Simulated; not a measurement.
# Cu2O (Cuprite): G0W0 under other settings

A base run on Cu2O (Cuprite), then changed inputs.

Method: G0W0 on LDA, plane waves, PAW.

The database entry behind the starting cell differs from later determinations by our own check (0.1 to 0.3 % short, probably kX units), so it need not match the best structure at ambient conditions.

In doubt: one-shot GW on d or f shells is unsure, so the values of those runs are not to be relied on.

## 1. Starting point

The structure is cubic, space group Pn-3m (No. 224). The conventional cell has a = 4.260 Å, b = 4.260 Å, c = 4.260 Å, α = 90.00°, β = 90.00°, γ = 90.00°. Nearest to Cu lie 2 O at 1.84 Å. Nearest to O lie 4 Cu at 1.84 Å. Farther neighbours and most contacts between anions are not listed.

The cell and positions come from the Crystallography Open Database and are kept as given unless a step says otherwise. The default PAW set here is soft_2. Its files were made with PBE.

## 2. The base run: 4×4×4 mesh, 284 empty bands, screening to 138 eV

G0W0 replaces the xc potential by the self-energy, built once from these orbitals. Only a window of levels is corrected, while the sums run over the empty bands that the input names.

input.yaml

```yaml
crystal:
  lattice:
    - [4.26, 0.0, 0.0]
    - [0.0, 4.26, 0.0]
    - [0.0, 0.0, 4.26]
  atoms:
    - { symbol: Cu, position: [0.25, 0.25, 0.25] }
    - { symbol: Cu, position: [0.25, 0.75, 0.75] }
    - { symbol: Cu, position: [0.75, 0.75, 0.25] }
    - { symbol: Cu, position: [0.75, 0.25, 0.75] }
    - { symbol: O, position: [0.0, 0.0, 0.0] }
    - { symbol: O, position: [0.5, 0.5, 0.5] }
kpoints:
  mp_grid: { grid: [4, 4, 4] }
hamiltonian:
  xc: lda
scf:
  occupations: { method: fixed }
gw:
  n_empty_bands: 284
  ecut_chi: 138
  qp_bands: [v2, c2]
  qp_kpoints: band_edges
  screening: { model: contour_deformation }
```

On the command line:

```bash
$ dft run input.yaml --threads 3 --pin off --max-ram 92160MiB --backend cuda --events-out ev --progress --plain --runs-dir out --devices 1 --max-vram 13GiB  # rebuilt from the run's record
```

Numbers of over 12 decimals in the logs are rounded to 6 here.

Output:

```text
GPUs: using 1 of 1 available (devices: 1).
Engine: dft, x86_64-unknown-linux-gnu
Pseudopotentials: kind: paw
Pseudopotential: Cu, paw, valence charge 19, recommended cutoff 420 eV (normal), Cu.paw
Pseudopotential: O, paw, valence charge 6, recommended cutoff 420 eV (normal), O.paw
Functional definition: SPW92
  exchange = slater_x
  correlation = pw_c
device memory: the entry about to start is reckoned to put 1.6 GiB on a device that reports 58.2 GiB free (of which the cap on the GPU budget leaves the run 13.0 GiB)
GPU FFT provider: cuFFT
GPU libraries: cuBLAS 13.8.2, cuFFT 12.4.0, cuSOLVER 12.3.4
Crystal: 6 atoms, lattice volume = 77.309 Å³
Basis set: ecut = 420 eV, 1503 PW (Γ)
Bands: 53, of which v1, the nominal top of the filled ones, is band 44 counted from 1 (43 counted from 0)
Symmetry: 48 space group operations
Space group: Pn-3m (ITA 224), of the structure as read, at distance tolerance 4.3e-5 Å
k-points: 10 of 64
Non-local potential: Cu, projectors of the file, l = 0: 3, l = 1: 2, l = 2: 3, l = 3: 1
Non-local potential: O, projectors of the file, l = 0: 2, l = 1: 2, l = 2: 1
PAW form: soft (Blöchl's): semilocal exchange-correlation on the pseudo side does not see the compensation charge
PAW frozen core: Cu, regenerated for the run's functional, and the local potential with it (the file was generated under x = pbe(κ = 0.804, μ = 0.219515), c = pbe(β = 0.066725))
PAW frozen core: O, regenerated for the run's functional, and the local potential with it (the file was generated under x = pbe(κ = 0.804, μ = 0.219515), c = pbe(β = 0.066725))
PAW one-centre angular grid: Cu, 590 points (default); XC on 64 Gauss nodes
PAW one-centre angular grid: O, 110 points (default); XC on 64 Gauss nodes
Initial density: superposition of atomic densities (neutral atoms: chi_scale 0, normalization atom), corrected by the library's trained network
Initial wavefunctions: pseudopotential atomic-orbital guess
GPU buffer pool allocated for 27000 grid points (all kernels)
GPU transforms: local potential and band sums: pruned to the plane-wave sphere, on 30×30×30
Functional: x = slater, c = lda
SCF iter   1: F=—  HF=-27330.521978 eV  |F-HF|=—  |Δ(HF+E_count)|=         —  Δρ=2.32e-2  dr2=2.48e-1  ethr=1.77e-3  ⟨swp⟩=4.8  Hψ=1717  notcnv=0  defer=61
preconditioner: auto → Resta (q_TF=auto, 2.788 Å⁻¹)  ε∞=11.2  [insulator: Δε(μ)=0.528 eV  Ē_g=9.880 eV  n_scr=26 (ndim 8)  ℏωp=31.6 eV  f_vac=0.023  ε∞_Penn≈11.2]
SCF iter   2: F=—  HF=-27330.482904 eV  |F-HF|=—  |Δ(HF+E_count)|=   3.91e-2  Δρ=1.11e-2  dr2=5.59e-2  ethr=2.82e-4  ⟨swp⟩=2.0  Hψ=898  notcnv=0  defer=63
SCF iter   3: F=—  HF=-27330.462565 eV  |F-HF|=—  |Δ(HF+E_count)|=   2.03e-2  Δρ=5.08e-3  dr2=9.51e-3  ethr=6.35e-5  ⟨swp⟩=2.1  Hψ=885  notcnv=0  defer=65
[...]
E_paw        = -6679.450967  (= ΣΔE_a)
  E_vpaw       = -1903.035078  (= ΣTr[D̂ρ^β])
  E_aug_tail   = 0.005858  (compensation charges beyond the density's cutoff)
  E_ewald      = -12250.259150
  E_core_change = 1.992483  (= ΣΔE_core)
  E_smearing   = -0.000000  (= −TS)
  E_closure    = -0.000000  (closes the sum)
  Σ components = -27330.460432   (vs F -27330.460432, Δ=0.00e0)
--- Band table (eV; the first three rows and the last of 10) ---
  k-point 0: bands = [... 40 lower, 8.9894, 10.5412, 10.5412, 10.5412, 11.0787, 11.7399, 11.7399, 18.3858, ... 5 higher]
  k-point 1: bands = [... 40 lower, 8.9992, 9.1719, 10.3877, 10.3877, 11.6062, 12.6618, 13.1196, 17.4903, ... 5 higher]
  k-point 2: bands = [... 40 lower, 9.3586, 9.3586, 10.1325, 10.1325, 12.7987, 12.7987, 14.7433, 14.7433, ... 5 higher]
  k-point 9: bands = [... 40 lower, 9.5258, 9.9741, 9.9741, 9.9741, 12.9559, 12.9559, 12.9559, 15.3829, ... 5 higher]
--- G₀W₀: contour deformation, 8 samples at zero and on the imaginary axis and 2 off it, 64 q-points, 284 empty bands' worth ---
  eigenvalues of the whole cell's RPA ε∞ on this k-mesh (on a slab, of 1 + 4πα/V) = 11.3783, 11.3783, 11.3783; static W/v taken at q = 0 is 0.087887
  bands read: the sum over 328 bands ends inside a degenerate multiplet in 2 slots, whose members it reads at an even weight; the widest, k=0: bands 328 to 330 (counted from 1) at 1/3 each
  gw.qp_kpoints: band_edges: 8 of 10 stored k-points solved, in 1 pass; an edge of the gap read off the rows below is read off those points alone
    valence top: of the k-points left out ik 4 came nearest to being solved in a further pass, in band 43 (counted from 1, as in the quasiparticle table): it holds the edge there only if its correction is more favourable than any solved in that band by at least 0.385 eV; those differ by 0.240 eV
    conduction bottom: of the k-points left out ik 4 came nearest to being solved in a further pass, in band 46 (counted from 1, as in the quasiparticle table): it holds the edge there only if its correction is more favourable than any solved in that band by at least 1.149 eV; those differ by 0.442 eV
    ik  band        ε_KS         Σx   Σc(E_QP)       V_xc       Z   E_QP_lin       E_QP  E_QP is
     0    43     10.5412   -41.0392     6.3056   -34.7248  0.6601    10.5325    10.5325  root
     0    44     10.5412   -41.0392     6.3056   -34.7248  0.6601    10.5325    10.5325  root
     0    45     11.0787   -31.0390    -1.5527   -33.4256  0.6777    11.9340    11.9127  root
     0    46     11.7399    -6.9296    -3.6208   -10.8428  0.7701    12.0346    12.0322  root
     1    43     10.3877   -40.7790     6.2923   -34.4873  0.6569    10.3883    10.3883  root
     1    44     10.3877   -40.7790     6.2923   -34.4873  0.6569    10.3883    10.3883  root
     1    45     11.6062   -28.2349    -2.0757   -31.1167  0.6849    12.4354    12.4123  root
     1    46     12.6618   -10.1361    -3.3249   -13.7890  0.7558    12.9931    12.9898  root
[...]
9    43      9.9741   -41.5416     7.1285   -34.3285  0.6467     9.8891     9.8894  root
     9    44      9.9741   -41.5416     7.1285   -34.3285  0.6467     9.8891     9.8894  root
     9    45     12.9559    -9.2536    -3.8635   -13.5911  0.7475    13.4387    13.4300  root
     9    46     12.9559    -9.2536    -3.8635   -13.5911  0.7475    13.4387    13.4300  root
[key lines of the parts left out:]
SCF converged after 8 iterations
Free energy (F): -27330.460432 eV
Fermi energy:    10.541235 eV
```

It took 19 s on 1 × NVIDIA H100 80GB HBM3 (shared by 6 runs) with 3 threads of AMD EPYC 7R13 (Zen 3), shared host; peak memory 1.3 GiB.

Reading the cycles: dr2 is the Hartree energy of the density residual (eV), the measure of convergence; HF is the Harris–Foulkes estimate of the energy, which meets the free energy F at convergence.

This step gave:

```yaml
bands_summed: 328
rpa_eps_infinity_on_this_mesh_eigenvalues: 11.38, 11.38, 11.38
plane_waves_in_the_screening_matrix: 257
q_points_in_the_mesh: 64
g0w0_gap_on_the_mesh: 1.380 eV
k_of_the_valence_top: 0, 0, 0
k_of_the_conduction_bottom: 0, 0, 0
starting_gap_on_the_mesh: 0.5375 eV
z_at_the_valence_top: 0.6601
z_at_the_conduction_bottom: 0.6777
least_direct_g0w0_gap_on_the_computed_points: 1.380 eV
```

The gap on the mesh goes from 0.54 eV to 1.38 eV, a correction of +0.84 eV. Between the two edge states, bare exchange in place of the xc potential would open the gap by 8.70 eV, and correlation takes back 7.86 eV.

## 3. Variant: low screening cutoff

Changes to input.yaml since step 2:

```diff
@@ -19,4 +19,4 @@
 gw:
-  n_empty_bands: 284
-  ecut_chi: 138
+  n_empty_bands: 230
+  ecut_chi: 25
   qp_bands: [v2, c2]
```

Output:

```text
GPUs: using 1 of 1 available (devices: 1).
[...]
GPU FFT provider: cuFFT
GPU libraries: cuBLAS 13.8.2, cuFFT 12.4.0, cuSOLVER 12.3.4
Crystal: 6 atoms, lattice volume = 77.309 Å³
Basis set: ecut = 420 eV, 1503 PW (Γ)
Bands: 53, of which v1, the nominal top of the filled ones, is band 44 counted from 1 (43 counted from 0)
[... 1 set-up line as in the run before ...]
[...]
k-points: 10 of 64
[...]
GPU buffer pool allocated for 27000 grid points (all kernels)
[...]
SCF iter   1: F=—  HF=-27330.521978 eV  |F-HF|=—  |Δ(HF+E_count)|=         —  Δρ=2.32e-2  dr2=2.48e-1  ethr=1.77e-3  ⟨swp⟩=4.8  Hψ=1717  notcnv=0  defer=61
[...]
SCF iter   8: F=-27330.460432 eV  HF=-27330.460432 eV  |F-HF|=3.14e-9  |Δ(HF+E_count)|=   6.67e-8  Δρ=3.90e-6  dr2=1.09e-8  ethr=1.14e-10  ⟨swp⟩=8.2  Hψ=1678  notcnv=0
SCF 1 converged in 8 iterations: F = -27330.460432 eV  dr2 = 1.09e-8
[...]
NSCF: frozen V_eff on 10 k-points
[...]
G₀W₀ screening: q 1/10
[... further progress lines ...]
SCF converged after 8 iterations
Free energy (F): -27330.460432 eV
[...]
Internal energy: -27330.460432 eV  (E = F + TS)
E sigma→0 (E₀):  -27330.460432 eV
Fermi energy:    10.541235 eV
[...]
--- Band table (eV; the first three rows and the last of 10) ---
  k-point 0: bands = [... 40 lower, 8.9894, 10.5412, 10.5412, 10.5412, 11.0787, 11.7399, 11.7399, 18.3858, ... 5 higher]
  k-point 1: bands = [... 40 lower, 8.9992, 9.1719, 10.3877, 10.3877, 11.6062, 12.6618, 13.1196, 17.4903, ... 5 higher]
  k-point 2: bands = [... 40 lower, 9.3586, 9.3586, 10.1325, 10.1325, 12.7987, 12.7987, 14.7433, 14.7433, ... 5 higher]
  k-point 9: bands = [... 40 lower, 9.5258, 9.9741, 9.9741, 9.9741, 12.9559, 12.9559, 12.9559, 15.3829, ... 5 higher]
[...]
`?` marks the rows in doubt; gw_qp.tsv's column doubts and the gw_qp event give each row's grounds
[...]
0    43     10.5412   -41.0392     5.3025   -34.7248  0.6970     9.4731     9.5293  root
     0    44     10.5412   -41.0392     5.3025   -34.7248  0.6970     9.4731     9.5293  root
     0    45     11.0787   -31.0390    -2.3553   -33.4256  0.7160    11.1101    11.1101  root
     0    46     11.7399    -6.9296    -3.4491   -10.8428  0.7729    12.2111    12.2040  root
     1    43     10.3877   -40.7790     5.3357   -34.4873  0.6936     9.3809     9.4317  root
     1    44     10.3877   -40.7790     5.3357   -34.4873  0.6936     9.3809     9.4317  root
     1    45     11.6062   -28.2349    -2.7326   -31.1167  0.7196    11.7559    11.7553  root
     1    46     12.6618   -10.1361    -3.3663   -13.7890  0.7627    12.9508    12.9484  root
[...]
6    43      9.6818   -41.1111     6.1350   -33.7920  0.6722     8.3930     8.4977  root ?
[...]
8    45     12.2929   -11.6692    -3.5905   -15.6886  0.7593    12.7281    12.7217  root
     8    46     13.8110   -14.1839    -3.8009   -18.4610  0.7278    14.2976    14.2873  root
     9    43      9.9741   -41.5416     6.0209   -34.3285  0.6809     8.6799     8.7818  root ?
     9    44      9.9741   -41.5416     6.0209   -34.3285  0.6809     8.6799     8.7818  root ?
     9    45     12.9559    -9.2536    -3.7584   -13.5911  0.7580    13.5475    13.5350  root
     9    46     12.9559    -9.2536    -3.7584   -13.5911  0.7580    13.5475    13.5350  root
```

Run time: 12 s. Hardware: 1 × NVIDIA H100 80GB HBM3 (shared by 6 runs) with 3 threads; peak memory 1.1 GiB.

Against the base:

```
              setting  base  variant
          empty bands   284      230
screening cutoff (eV)   138       25
```

```
                                    quantity  variant   base
                    starting gap on the mesh    0.538  0.538
                        G0W0 gap on the mesh    1.581  1.380
least direct G0W0 gap on the computed points    1.581  1.380
                        Z at the valence top    0.697  0.660
                  Z at the conduction bottom    0.716  0.678
```

## 4. Summary of results

* base: 1.38 eV, 19 s
* low screening cutoff: 1.58 eV, 12 s

**Reading.** Low screening cutoff: the gap moves by +0.20 eV; such settings are too crude to quote. The variant differs from the base in empty bands and screening cutoff together, so the change can't be laid to one of them. All runs here use a coarse mesh and modest cutoffs; they test settings and are not final values. The 4×4×4 mesh is coarse for this cell (its supercell is 17 Å along the shortest edge). The RPA ε∞ on it, from the LDA start, is 11.38; such meshes misread the long-range screening, most where the gap is narrow. A d shell, filled or nearly so, lies near the gap. One-shot GW converges very slowly in bands there, not always from below, and on a semilocal start the gap tends to come out low; starts rich in exact exchange can overshoot instead.

[Paths, hosts, dates, memory and timing lines, banners, echoed tables and standing remarks are left out of the program output.]

[Logs are printed without paths, hosts, clocks, repeated set-up lines and the standing remarks that a program may print on its own settings, such as how far it seeks lower states.]

[Runs of the session that timed out or met a known fault of the program may be left out.]

[Cells called generated may have been cut or substituted from an entry of the Crystallography Open Database or the Materials Project.]

[Hosts, paths, dates, database ids (printed as entryN), source tags and the programs' standing remarks are cut or masked in the printed files.]
